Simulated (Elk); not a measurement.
# Collinear magnetic orders of NaFeO2 with Elk, part 2 of 2

Does NaFeO2 prefer parallel or opposed moments, or none?

Elk 11.2.3 (patched build); PBE with U = 4.50 eV on Fe d; all-electron APW+lo, Dirac cores, scalar-relativistic bands.

So far. Step 2 (Order 1, typed as ferro +): After 23 cycles the largest moment stands at 4.24 μB.

## 3. Start 2: antiferro q=(0,0,1/2) +-

Reversing part of the moments tests the sign of the couplings between them.

This order needs a doubled cell of 8 atoms. Its mesh is chosen so that both cells sample the same points.

elk.in

```
tasks
  0

xctype
  20

rgkmax
  7.0

nempty
  8

swidth
  0.001837

reducebf
  0.6

epsengy
  1e-05

maxscl
  100

lmaxi
  3

lmaxo
  10

lmaxapw
  10

spinpol
  .true.

sppath
  './'

avec
  2.85160238103 1.64637340224 10.08557172727
  -2.85160238103 1.64637340224 10.08557172727
  0.00000000000 -6.58549360894 20.17114345454

atoms
  3
  'Na.in'
  2
  0.0000000000 0.0000000000 0.0000000000   0.000000 0.000000 0.000000
  0.0000000000 0.0000000000 0.5000000000   0.000000 0.000000 0.000000
  'Fe.in'
  2
  0.5000000000 0.5000000000 0.2500000000   0.000000 0.000000 -0.400000
  0.5000000000 0.5000000000 0.7500000000   0.000000 0.000000 0.400000
  'O.in'
  4
  0.7651388400 0.7651388400 0.3825694200   0.000000 0.000000 0.000000
  0.7651388400 0.7651388400 0.8825694200   0.000000 0.000000 0.000000
  0.2348611600 0.2348611600 0.1174305800   0.000000 0.000000 0.000000
  0.2348611600 0.2348611600 0.6174305800   0.000000 0.000000 0.000000

ngridk
  10 10 5

dft+u
  1 1
  2 2 0.165372 0.000000
```

Command:

```bash
OMP_NUM_THREADS=16 elk
```

Numbers of over 12 decimals in the logs are rounded to 6 here.

The program printed:

```text
Warning(init1): few empty states an atom for a second variation :    8.000000000
 they are its basis, with spin, DFT+U, afieldc (12 by default), in Hartree-Fock and RDMFT; 30 and more for pressures

--- INFO.OUT ---
┌─────────────────────────┐
│ Elk code version 11.2.3 │
└─────────────────────────┘

All units are atomic (Hartree, Bohr, etc.)

┌─────────────────────────────────────────────────┐
│ Ground-state run starting from atomic densities │
└─────────────────────────────────────────────────┘

Lattice vectors :
   2.851602381       1.646373402       10.08557173
  -2.851602381       1.646373402       10.08557173
   0.000000000      -6.585493609       20.17114345

Species : 1 (Na)
 parameters loaded from : Na.in
 name : sodium
 nuclear charge    :   -11.00000000
 electronic charge :    11.00000000
 atomic mass :    41907.78703
 muffin-tin radius :    2.200000000
 number of radial points in muffin-tin :    793
 inner part over the whole radius :   0.9883648912E-02
 number on inner part of muffin-tin    :    551
 approximate nuclear radius :   0.5574345702E-04
 number of mesh points to nuclear radius :    238
 atomic positions (lattice), magnetic fields (Cartesian) :
  1 :   0.00000000  0.00000000  0.00000000    0.00000000  0.00000000  0.00000000
  2 :   0.00000000  0.00000000  0.50000000    0.00000000  0.00000000  0.00000000

Species : 2 (Fe)
 parameters loaded from : Fe.in
 name : iron
 nuclear charge    :   -26.00000000
 electronic charge :    26.00000000
 atomic mass :    101799.2075
 muffin-tin radius :    2.191894350
 number of radial points in muffin-tin :    993
 inner part over the whole radius :   0.9851478545E-02
 number on inner part of muffin-tin    :    698
 approximate nuclear radius :   0.7160107270E-04
 number of mesh points to nuclear radius :    333
 atomic positions (lattice), magnetic fields (Cartesian) :
  1 :   0.50000000  0.50000000  0.25000000    0.00000000  0.00000000 -0.40000000
  2 :   0.50000000  0.50000000 -0.25000000    0.00000000  0.00000000  0.40000000

Species : 3 (O)
 parameters loaded from : O.in
 name : oxygen
 nuclear charge    :   -8.000000000
 electronic charge :    8.000000000
 atomic mass :    29165.12205
 muffin-tin radius :    1.643920763
 number of radial points in muffin-tin :    593
 inner part over the whole radius :   0.9994182671E-02
 number on inner part of muffin-tin    :    407
 approximate nuclear radius :   0.5115538663E-04
 number of mesh points to nuclear radius :    174
 atomic positions (lattice), magnetic fields (Cartesian) :
  1 :  -0.23486116 -0.23486116  0.38256942    0.00000000  0.00000000  0.00000000
  2 :  -0.23486116 -0.23486116 -0.11743058    0.00000000  0.00000000  0.00000000
  3 :   0.23486116  0.23486116  0.11743058    0.00000000  0.00000000  0.00000000
  4 :   0.23486116  0.23486116 -0.38256942    0.00000000  0.00000000  0.00000000

Total number of atoms per unit cell :    8
Total muffin-tin volume :    251.8639976
 ratio of muffin-tin to unit cell volume :   0.4432686467

Spin treatment :
 spin-polarised
 global magnetic field (Cartesian) :    0.000000000       0.000000000       0.000000000
 collinear magnetisation in z-direction

Number of Bravais lattice symmetries :    4
Number of crystal symmetries         :    8
Crystal has inversion symmetry
Real symmetric eigensolver will be used

k-point grid :     10    10     5
k-point offset :    0.000000000       0.000000000       0.000000000
k-point set is reduced with full crystal symmetry group
Total number of k-points :      141

Muffin-tin radius times maximum |G+k| :    7.000000000
 using average radius
Maximum |G+k| for APW functions       :    3.645958722
Maximum (1/2)|G+k|²                   :    6.646507501
Maximum |G| for potential and density :    12.00000000
Constant for pseudocharge density :    7
 order of it for each species :   14  14  14
 order of it for pair densities of each species (exact exchange by exxq0 0: 18) :   13  13   5
Radial integration step length :    1

G-vector grid sizes :     42    42    84
Number of G-vectors :    16563

Maximum angular momentum used for
 APW functions            :   10
 outer part of muffin-tin :   10
 inner part of muffin-tin :    3

Number of empty states         :     64
Total number of valence states :    204
Total number of core states    :     32

Third-order local-orbitals added for an l without core states : T
Total number of local-orbitals :    100

Exchange-correlation functional :     20     0     0
 Perdew-Burke-Ernzerhof, Phys. Rev. Lett. 77, 3865 (1996)
 gradient requirement :    1
 generalised gradient approximation (GGA)

DFT+U calculation
 fully localised limit (FLL)
 see Phys. Rev. B 52, R5467 (1995)
 species : 2 (Fe), l = 2, U =   0.16537200, J =   0.00000000

Smearing type :    3
 Fermi-Dirac
Smearing width :   0.1837000000E-02
Effective electronic temperature (K) :    580.0787206

Mixing type :    3
 Broyden mixing, J. Phys. A: Math. Gen. 17, L317 (1984)

Kohn-Sham potential initialised from atomic data

┌──────────────────────────────┐
│ Self-consistent loop started │
└──────────────────────────────┘

┌─────────────────┐
│ Loop number : 1 │
└─────────────────┘

Energies :
 Fermi                       :     0.104186
 sum of occupied eigenvalues :     -1806.9786236310
 electron kinetic            :      3203.0822983487
 core electron kinetic       :      2758.6702889001
 Coulomb                     :     -6199.7707243253
 Coulomb potential           :     -4787.4094208927
 nuclear-nuclear             :     -523.79720640242
 electron-nuclear            :     -6582.3304748002
 Hartree                     :      906.35695687736
 Madelung                    :     -3806.0660138789
 xc potential                :     -222.20532217754
 xc effective B-field        :    -0.743938
 external B-field            :      0.000000
 exchange                    :     -170.99454001403
 correlation                 :     -4.227492
 DFT+U                       :     0.723208
 electron entropic           :    -0.25719169133246E-03
 total energy                :     -3171.1875072466
 (external B-field energy excluded from total)

Density of states at Fermi energy :    14.64576648
 (states/Hartree/unit cell)

Estimated indirect band gap :   0.1067998575E-01
 from k-point 127 to k-point 127
Estimated direct band gap   :   0.1067998575E-01
 at k-point 127

Charges :
 core                        :    32.00000000
 valence                     :    74.00000000
 interstitial                :    7.514687055
 muffin-tins (core leakage)
  species : 1 (Na)
   atom 1                    :    10.08737631     ( -0.9715865534E-07)
   atom 2                    :    10.08737631     ( -0.9715865534E-07)
  species : 2 (Fe)
   atom 1                    :    23.58707676     ( -0.2206023453E-06)
   atom 2                    :    23.58707676     ( -0.2206023453E-06)
  species : 3 (O)
   atom 1                    :    7.784101700     ( -0.2109630488E-06)
   atom 2                    :    7.784101700     ( -0.2109630488E-06)
   atom 3                    :    7.784101700     ( -0.2109630488E-06)
   atom 4                    :    7.784101700     ( -0.2109630488E-06)
 total in muffin-tins        :    98.48531295
 total calculated charge     :    106.0000024
 total charge                :    106.0000000
 error                       :   0.2400271725E-05

Moments :
 interstitial                :   0.1356468126E-15
 muffin-tins
  species : 1 (Na)
   atom 1                    :    0.000000000
   atom 2                    :    0.000000000
  species : 2 (Fe)
   atom 1                    :    4.226939256
   atom 2                    :   -4.226939256
  species : 3 (O)
   atom 1                    :   0.5115130570E-01
   atom 2                    :  -0.5115130570E-01
   atom 3                    :   0.5115130570E-01
   atom 4                    :  -0.5115130570E-01
 total in muffin-tins        :    0.000000000
 total moment                :   0.1356468126E-15

[... earlier loops left out ...]

┌──────────────────┐
│ Loop number : 25 │
└──────────────────┘

Energies :
 Fermi                       :     0.192653
 sum of occupied eigenvalues :     -1798.9484423733
 electron kinetic            :      3205.4645755750
 core electron kinetic       :      2758.2687646397
 Coulomb                     :     -6202.7028516806
 Coulomb potential           :     -4777.8240638642
 nuclear-nuclear             :     -523.79720640242
 electron-nuclear            :     -6597.5933345253
 Hartree                     :      918.68768924705
 Madelung                    :     -3813.7908197486
 xc potential                :     -225.83720139255
 xc effective B-field        :    -0.751753
 external B-field            :      0.000000
 exchange                    :     -170.77487926300
 correlation                 :     -4.256756
 DFT+U                       :     0.801967
 electron entropic           :    -0.27364293371422E-10
 total energy                :     -3171.4679447491
 (external B-field energy excluded from total)

Density of states at Fermi energy :   0.3767453477E-06
 (states/Hartree/unit cell)

Estimated indirect band gap :   0.7152042273E-01
 from k-point 127 to k-point 127
Estimated direct band gap   :   0.7152042273E-01
 at k-point 127

Charges :
 core                        :    32.00000000
 valence                     :    74.00000000
 interstitial                :    8.168774595
 muffin-tins (core leakage)
  species : 1 (Na)
   atom 1                    :    10.13745445     ( -0.9715865357E-07)
   atom 2                    :    10.13745445     ( -0.9715865357E-07)
  species : 2 (Fe)
   atom 1                    :    24.17480441     ( -0.2206029173E-06)
   atom 2                    :    24.17480441     ( -0.2206029173E-06)
  species : 3 (O)
   atom 1                    :    7.301676922     ( -0.2087052002E-06)
   atom 2                    :    7.301676922     ( -0.2087052002E-06)
   atom 3                    :    7.301676922     ( -0.2087052002E-06)
   atom 4                    :    7.301676922     ( -0.2087052002E-06)
 total in muffin-tins        :    97.83122541
 total calculated charge     :    106.0000016
 total charge                :    106.0000000
 error                       :   0.1620933347E-05

Moments :
 interstitial                :  -0.7917947750E-16
 muffin-tins
  species : 1 (Na)
   atom 1                    :    0.000000000
   atom 2                    :    0.000000000
  species : 2 (Fe)
   atom 1                    :    4.211824010
   atom 2                    :   -4.211824010
  species : 3 (O)
   atom 1                    :   0.9158035008E-01
   atom 2                    :  -0.9158035008E-01
   atom 3                    :   0.9158035008E-01
   atom 4                    :  -0.9158035008E-01
 total in muffin-tins        :    0.000000000
 total moment                :  -0.7917947750E-16

┌──────────────────────────────┐
│ Self-consistent loop stopped │
└──────────────────────────────┘

Wrote STATE.OUT
```

Elapsed: 37 min, on 16 threads of Arm Neoverse V1, shared host; peak memory 2.5 GiB.

Spin moment in the muffin-tin sphere by atom:

```
atom  spin moment in the muffin-tin sphere (μB)
 Na1                                       0.00
 Na2                                       0.00
 Fe3                                       4.21
 Fe4                                      -4.21
  O5                                       0.09
  O6                                      -0.09
  O7                                       0.09
  O8                                      -0.09
```

Numbers from this step:

```yaml
density_of_states_at_the_fermi_level: 1.38e-8 states/eV/cell
moment_between_the_spheres: 0 μB
magnetization: 0 μB
final_state: antiferromagnetic
```

It lies 16.6 meV a seeded atom under the first start, and its largest moment is 4.21 μB against 4.24 μB.

## 4. Start 3: no spin polarisation

This run holds no moments, which gives a state to set the others against.

elk.in

```
tasks
  0

xctype
  20

rgkmax
  7.0

nempty
  8

swidth
  0.001837

epsengy
  1e-05

maxscl
  100

lmaxi
  3

lmaxo
  10

lmaxapw
  10

sppath
  './'

avec
  2.85160238103 1.64637340224 10.08557172727
  -2.85160238103 1.64637340224 10.08557172727
  0.00000000000 -3.29274680447 10.08557172727

atoms
  3
  'Na.in'
  1
  0.0000000000 0.0000000000 0.0000000000   0.000000 0.000000 0.000000
  'Fe.in'
  1
  0.5000000000 0.5000000000 0.5000000000   0.000000 0.000000 0.000000
  'O.in'
  2
  0.7651388400 0.7651388400 0.7651388400   0.000000 0.000000 0.000000
  0.2348611600 0.2348611600 0.2348611600   0.000000 0.000000 0.000000

ngridk
  10 10 10

dft+u
  1 1
  2 2 0.165372 0.000000
```

Command:

```bash
OMP_NUM_THREADS=16 elk
```

The program printed:

```text
Warning(init1): few empty states an atom for a second variation :    8.000000000
 they are its basis, with spin, DFT+U, afieldc (12 by default), in Hartree-Fock and RDMFT; 30 and more for pressures

--- INFO.OUT ---
┌─────────────────────────┐
│ Elk code version 11.2.3 │
└─────────────────────────┘

All units are atomic (Hartree, Bohr, etc.)

┌─────────────────────────────────────────────────┐
│ Ground-state run starting from atomic densities │
└─────────────────────────────────────────────────┘

Lattice vectors :
[...]
species : 1 (Na)
   atom 1                    :    10.12516876     ( -0.9715865401E-07)
  species : 2 (Fe)
   atom 1                    :    24.39680659     ( -0.2206030629E-06)
  species : 3 (O)
   atom 1                    :    7.237121675     ( -0.2092204348E-06)
   atom 2                    :    7.237121675     ( -0.2092204348E-06)
 total in muffin-tins        :    48.99621870
 total calculated charge     :    53.00000232
 total charge                :    53.00000000
 error                       :   0.2317045798E-05

┌──────────────────────────────┐
│ Self-consistent loop stopped │
└──────────────────────────────┘

Wrote STATE.OUT

[key lines of the parts left out:]
total energy                :     -1585.6425868202
```

Run time: 1.9 min. Hardware: 16 threads; peak memory 1.1 GiB; 23 min of CPU time.

Read from the output:

| Property | Result |
| --- | --- |
| density of states at the Fermi level | 2.995 states/eV/cell |
| final state | non-magnetic (no spin polarisation) |

It lies 2470 meV a seeded atom over the first start.

## 5. Ranking

These are free energies at a smearing of 0.05 eV, so its entropy term is in the differences. They are divided by the number of seeded atoms, so that cells of unlike size compare. Wavevectors q in the names are fractions of the reciprocal vectors of the first run's cell.

Orders:

```
                   start        final state  typed order kept  energy over the lowest (meV a seeded atom)  largest sphere moment (μB)  net moment (μB a primitive cell)  DOS at the Fermi level (states/eV a primitive cell)  mesh matched  CPU time (s)
                 ferro +      ferromagnetic               yes                                       16.59                       4.236                                 5                                                    0           yes          4954
antiferro q=(0,0,1/2) +-  antiferromagnetic               yes                                           0                       4.212                                 0                                                    0           yes         28819
    no spin polarisation       non-magnetic                 -                                        2487                           0                                 0                                                2.995           yes          1388
```

## 6. Results

```yaml
lowest_state_found: antiferromagnetic (typed antiferro q=(0,0,1/2) +-)
largest_site_moment: 4.21 μB
next_state: ferromagnetic, 16.6 meV a seeded atom higher
run_without_spin_seeds_over_the_lowest: 2487 meV a seeded atom
```

The lowest state found is antiferromagnetic, reached from the start antiferro q=(0,0,1/2) +-, with moments up to 4.21 μB. The next state costs 17 meV a seeded atom. Under a U a spinless open shell is left with part-filled orbitals, which the U penalises, so its energy is no clean measure of what the moments gain. Only 3 starts are shown; other collinear patterns, canted and longer-period orders are not.

[Logs and program files are shortened in this print: banners, set-up blocks, solver, clock and traceback lines can be left out without a mark of their own.]

[Logs are printed without paths, hosts, clocks, repeated set-up lines and the standing remarks that a program may print on its own settings, such as how far it seeks lower states.]

[Hosts, paths, dates, database ids (printed as entryN), source tags and the programs' standing remarks are cut or masked in the printed files.]

[Where a cell is said to come from a database of computed structures, the database is the Materials Project.]
